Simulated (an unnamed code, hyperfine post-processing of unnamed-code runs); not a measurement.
## Muon sites in Fe2O3

Aim: the sites at which an implanted muon comes to rest in Fe2O3, and what a muon-spin experiment would see there. The muon is a hydrogen atom in the runs.

Program: the unnamed code. Level of theory: DFT, PBE+U, plane-wave PAW, PAW set soft_2, collinear spin, scalar-relativistic. Results are calculated unless marked as measured.

Report form: the programs' logs are mostly left out.

## (1) Starting point

Symmetry: R-3c, No. 167, trigonal system. Conventional cell: a = 5.038 Å, b = 5.038 Å, c = 13.772 Å, α = 90.00°, β = 90.00°, γ = 120.00°. Nearest to Fe lie 6 O at 1.95 to 2.12 Å. Nearest to O lie 4 Fe at 1.95 to 2.12 Å. O has 4 Fe at 1.95 to 2.12 Å nearest. Farther neighbours and most contacts between anions are not listed.

The magnetic order is assumed, not searched for: a collinear antiferromagnetic pattern that fits the cell.

## (2) The host

The host is run first, to get the moments from which the muon runs start.

The input, input.yaml:

```yaml
crystal:
  lattice:
    - [-2.519, 4.36303598, 0.0]
    - [-2.519, -1.45434533, -4.59066667]
    - [-5.038, -2.90869066, 4.59066667]
  atoms:
    - { symbol: Fe, position: [0.5, 0.7894, 0.8553], spin: 5.0 }
    - { symbol: Fe, position: [0.0, 0.2894, 0.3553], spin: 5.0 }
    - { symbol: Fe, position: [0.5, 0.2106, 0.6447], spin: -5.0 }
    - { symbol: Fe, position: [0.0, 0.7106, 0.1447], spin: -5.0 }
    - { symbol: Fe, position: [0.5, 0.2106, 0.1447], spin: 5.0 }
    - { symbol: Fe, position: [0.0, 0.7106, 0.6447], spin: 5.0 }
    - { symbol: Fe, position: [0.5, 0.7894, 0.3553], spin: -5.0 }
    - { symbol: Fe, position: [0.0, 0.2894, 0.8553], spin: -5.0 }
    - { symbol: O, position: [0.15295, 0.34705, 0.09705] }
    - { symbol: O, position: [0.65295, 0.84705, 0.59705] }
    - { symbol: O, position: [0.6941, 0.5, 0.25] }
    - { symbol: O, position: [0.1941, 0.0, 0.75] }
    - { symbol: O, position: [0.65295, 0.15295, 0.90295] }
    - { symbol: O, position: [0.15295, 0.65295, 0.40295] }
    - { symbol: O, position: [0.84705, 0.65295, 0.90295] }
    - { symbol: O, position: [0.34705, 0.15295, 0.40295] }
    - { symbol: O, position: [0.3059, 0.5, 0.75] }
    - { symbol: O, position: [0.8059, 0.0, 0.25] }
    - { symbol: O, position: [0.34705, 0.84705, 0.09705] }
    - { symbol: O, position: [0.84705, 0.34705, 0.59705] }
magnetization:
  spin_polarized: true
kpoints:
  mp_grid: { grid: [3, 2, 2] }
scf:
  lower_state_search: "off"
  occupations: { method: fermi_dirac, width: 0.05 }
hamiltonian:
  xc: pbe
  hubbard: [{ species: Fe, l: d, u_eff: 4 }]
output:
  efg: { contact_densities: true, quadrupole_moments_barn: { O: -0.02558 } }
  forces: true
```

Run with:

```console
dft run input.yaml --threads 4 --pin off --max-ram 8192MiB --backend cpu --events-out ev --progress --plain --runs-dir out
```

Wall time 12 s (4 threads of Arm Neoverse V2, shared host); peak memory 1.1 GiB.

The magnetic ions carry 3.78 μB in their spheres.

The cell carries a net spin moment of 0.00 μB and an absolute one of 34.09 μB, so the moments cancel.

## (3) Start at (0.000, -0.004, -0.008), cell charge +1

The muon is put into a void, 1.97 Å from the nearest atom. The cell has one electron fewer, as for a bare positive muon.

The input, input.yaml:

```yaml
crystal:
  lattice:
    - [-2.519, 4.36303598, 0.0]
    - [-2.519, -1.45434533, -4.59066667]
    - [-5.038, -2.90869066, 4.59066667]
  atoms:
    - { symbol: Fe, position: [0.5, 0.7894, 0.8553], spin: 3.8 }
    - { symbol: Fe, position: [0.0, 0.2894, 0.3553], spin: 3.8 }
    - { symbol: Fe, position: [0.5, 0.2106, 0.6447], spin: -3.8 }
    - { symbol: Fe, position: [0.0, 0.7106, 0.1447], spin: -3.8 }
    - { symbol: Fe, position: [0.5, 0.2106, 0.1447], spin: 3.8 }
    - { symbol: Fe, position: [0.0, 0.7106, 0.6447], spin: 3.8 }
    - { symbol: Fe, position: [0.5, 0.7894, 0.3553], spin: -3.8 }
    - { symbol: Fe, position: [0.0, 0.2894, 0.8553], spin: -3.8 }
    - { symbol: O, position: [0.15295, 0.34705, 0.09705] }
    - { symbol: O, position: [0.65295, 0.84705, 0.59705] }
    - { symbol: O, position: [0.6941, 0.5, 0.25] }
    - { symbol: O, position: [0.1941, 0.0, 0.75] }
    - { symbol: O, position: [0.65295, 0.15295, 0.90295] }
    - { symbol: O, position: [0.15295, 0.65295, 0.40295] }
    - { symbol: O, position: [0.84705, 0.65295, 0.90295] }
    - { symbol: O, position: [0.34705, 0.15295, 0.40295] }
    - { symbol: O, position: [0.3059, 0.5, 0.75] }
    - { symbol: O, position: [0.8059, 0.0, 0.25] }
    - { symbol: O, position: [0.34705, 0.84705, 0.09705] }
    - { symbol: O, position: [0.84705, 0.34705, 0.59705] }
    - { symbol: H, position: [0.00019, -0.00378, -0.00813] }
magnetization:
  spin_polarized: true
total_charge: 1
kpoints:
  mp_grid: { grid: [3, 2, 2] }
scf:
  lower_state_search: "off"
  occupations: { method: fermi_dirac, width: 0.05 }
hamiltonian:
  xc: pbe
  hubbard: [{ species: Fe, l: d, u_eff: 4 }]
output:
  efg: { contact_densities: true, quadrupole_moments_barn: { O: -0.02558 } }
  forces: true
# [... lines on directions and stored grids left out ...]
relax:
  f_tol: 0.03
  max_steps: 35
```

Run time: 2.2 min. Hardware: 4 threads; peak memory 1.2 GiB.

Step by step:

| step | energy less that of the first step (eV) | largest force component (eV/Å) |
| --- | --- | --- |
| 1 | 0.0000 | 1.1377 |
| 2 | -0.2243 | 0.7906 |
| 3 | -0.5804 | 1.2894 |
| 4 | -1.0535 | 1.8468 |
| 5 | -1.7341 | 1.8843 |
| 6 | -2.3514 | 1.0153 |
| 7 | -2.6515 | 0.5349 |
| 8 | -2.6510 | 0.6037 |
| 9 | -2.7310 | 0.2128 |
| 10 | -2.7453 | 0.0355 |
| 11 | -2.7458 | 0.0226 |

Relaxation step 8 was tried and not accepted.

The atoms that moved most (Å):

| atom | dx | dy | dz | length |
| --- | --- | --- | --- | --- |
| H21 | 0.927 | 0.221 | 0.262 | 0.989 |
| O15 | -0.185 | -0.084 | -0.129 | 0.241 |
| Fe4 | -0.143 | -0.003 | 0.131 | 0.194 |
| Fe1 | 0.014 | -0.114 | -0.060 | 0.130 |
| Fe6 | 0.095 | 0.043 | -0.073 | 0.127 |
| O13 | -0.065 | -0.024 | -0.072 | 0.100 |
| O14 | -0.043 | 0.072 | 0.017 | 0.086 |
| O12 | -0.003 | -0.076 | 0.036 | 0.085 |

The relaxed structure:

```
Fe O H
1.0
    -2.51900    4.36304    0.00000
    -2.51900   -1.45435   -4.59067
    -5.03800   -2.90869    4.59067
Fe O H
8 12 1
Direct
  0.47905 0.80333 0.85608
  0.00470 0.28117 0.35791
  0.50678 0.22183 0.64724
  0.01363 0.70602 0.16857
  0.50376 0.21926 0.14827
  0.99794 0.70933 0.62748
  0.51232 0.79874 0.35799
  0.00858 0.29912 0.85643
  0.15352 0.34979 0.09986
  0.65241 0.85759 0.60368
  0.70226 0.50310 0.25712
  0.18127 0.99945 0.75731
  0.65521 0.17122 0.90549
  0.16958 0.65061 0.40442
  0.85098 0.69488 0.91671
  0.35167 0.15575 0.40793
  0.30235 0.50713 0.75376
  0.80961 0.00016 0.25512
  0.34726 0.85377 0.10111
  0.85126 0.36049 0.60316
  0.94606 0.85346 0.90624
```

Nearest to the muon at the end: O 1.00 Å, O 1.85 Å, Fe 2.15 Å, Fe 2.20 Å, O 2.27 Å, Fe 2.39 Å. Contact field -0.016 T.

Local field by direction of the up moments, on the Cartesian axes of the input's lattice (dipolar tensor of the spin density, contact field, Lorentz field 0.000 T):

```
moments along       dipolar field (T)  |B| (T)  precession (MHz)
            x   0.560, -0.125, -0.096    0.567              76.8
            y   -0.125, 1.119, -0.196    1.127             152.8
            z  -0.096, -0.196, -1.679    1.709             231.6
```

The relaxation ends 131 meV an atom lower, with a largest force component of 0.023 eV/Å.

## (4) Start at (-0.015, 0.389, 0.150), cell charge +1

The muon is put 0.95 Å from its nearest atom, a rough guess at a bonding site. The cell has one electron fewer, as for a bare positive muon.

input.yaml, as its differences from that of step 3:

```diff
@@ -26,3 +26,3 @@
     - { symbol: O, position: [0.84705, 0.34705, 0.59705] }
-    - { symbol: H, position: [0.00019, -0.00378, -0.00813] }
+    - { symbol: H, position: [-0.01532, 0.38926, 0.15015] }
 magnetization:
```

Elapsed: 2.2 min, on 4 threads; peak memory 1.3 GiB.

Relaxation path:

| step | energy less that of the first step (eV) | largest force component (eV/Å) |
| --- | --- | --- |
| 1 | 0.0000 | 3.9727 |
| 2 | -1.0130 | 1.6604 |
| 3 | -1.3704 | 0.3729 |
| 4 | -1.4397 | 0.3595 |
| 5 | -1.5203 | 0.8513 |
| 6 | -1.6334 | 0.7603 |
| 7 | -1.7793 | 0.5271 |
| 8 | -1.9223 | 0.3120 |
| 9 | -1.9816 | 0.0538 |
| 10 | -1.9839 | 0.0377 |
| 11 | -1.9842 | 0.0167 |

The atoms that moved most (Å):

```csv
atom,dx,dy,dz,length
H21,0.646,0.776,0.804,1.291
Fe8,0.064,-0.047,-0.185,0.201
Fe2,-0.172,-0.092,0.019,0.196
Fe6,-0.074,-0.074,-0.104,0.147
O20,-0.035,-0.121,-0.071,0.145
O9,0.107,0.034,0.079,0.137
O18,-0.075,0.024,-0.086,0.117
Fe5,-0.093,0.064,0.007,0.113
```

Final coordinates:

```xyz
21
Lattice="-2.5190 4.3630 0.0000 -2.5190 -1.4543 -4.5907 -5.0380 -2.9087 4.5907" Properties=species:S:1:pos:R:3 pbc="T T T"
Fe   -7.5871   -1.4969    0.2721
Fe   -2.6907   -1.5467    0.3216
Fe   -5.0483   -0.0821    1.9697
Fe   -2.5468   -1.5248   -2.6122
Fe   -2.6116    1.5185   -0.2956
Fe   -5.1119   -2.9822   -0.4062
Fe   -5.0589   -0.0550   -2.0063
Fe   -4.9741   -2.9556    2.4127
O    -1.6410   -0.0860   -1.0691
O    -6.8217   -0.1712   -1.2104
O    -4.3181    1.5614   -1.1853
O    -4.3105   -1.3856    3.3663
O    -6.6202   -0.0290    3.4019
O    -4.0635   -1.4844   -1.1674
O    -8.3846    0.0798    1.0938
O    -3.3095    0.1063    1.1122
O    -5.8236   -1.6342    1.0757
O    -3.3650    2.8127    1.0613
O    -3.5106   -0.0257   -3.4246
O    -6.0510    1.3333    1.0763
H    -1.0526   -0.2940   -0.2934
```

Nearest to the muon at the end: O 1.00 Å, O 1.86 Å, Fe 2.15 Å, Fe 2.20 Å, O 2.26 Å, Fe 2.39 Å. Contact field -0.017 T.

Local field by direction of the up moments, on the Cartesian axes of the input's lattice (dipolar tensor of the spin density, contact field, Lorentz field 0.000 T):

```csv
moments along,dipolar field (T),|B| (T),precession (MHz)
x,"0.563, -0.123, -0.092",0.567,76.9
y,"-0.123, 1.121, -0.195",1.128,152.9
z,"-0.092, -0.195, -1.684",1.715,232.4
```

The relaxation ends 94 meV an atom lower, with a largest force component of 0.017 eV/Å.

## (5) The sites together

```csv
start,cell charge,energy above the lowest of this charge (eV),nearest atoms (Å),contact field (T),"precession, moments along x, y, z (MHz)"
1,+1,0.00,"O 1.00, O 1.85",-0.016,"76.8, 152.8, 231.6"
2,+1,0.00,"O 1.00, O 1.86",-0.017,"76.9, 152.9, 232.4"
```

## (6) Summary of results

```json
{
  "lowest site found": "O 1.00, O 1.86 Å; precession 76.9, 152.9, 232.4 MHz for moments along x, y, z"
}
```

In words: The positive muon binds to one O at 1.00 Å. With the assumed pattern its spin would precess in zero field at 77, 153 or 232 MHz for moments along x, y or z. The field hangs on the pattern, which need not be the crystal's real order. Two starts end with the same nearest neighbours, probably on sites alike in the crystal; the cell's shape, the spin pattern and the force tolerance can still part their energies a little. Only a few starting points were tried, so a lower site may exist. The muon is held at rest: its zero-point motion, several tenths of an eV, can reorder sites and changes contact couplings. A charged cell sits in a uniform background, and the muon's images lie only 5.0 Å apart, which can shift site energies by tenths of an eV.

[Logs are printed without paths, hosts, clocks, repeated set-up lines and the standing remarks that a program may print on its own settings, such as how far it seeks lower states.]

[Hosts, paths, dates, database ids (printed as entryN), source tags and the programs' standing remarks are cut or masked in the printed files.]
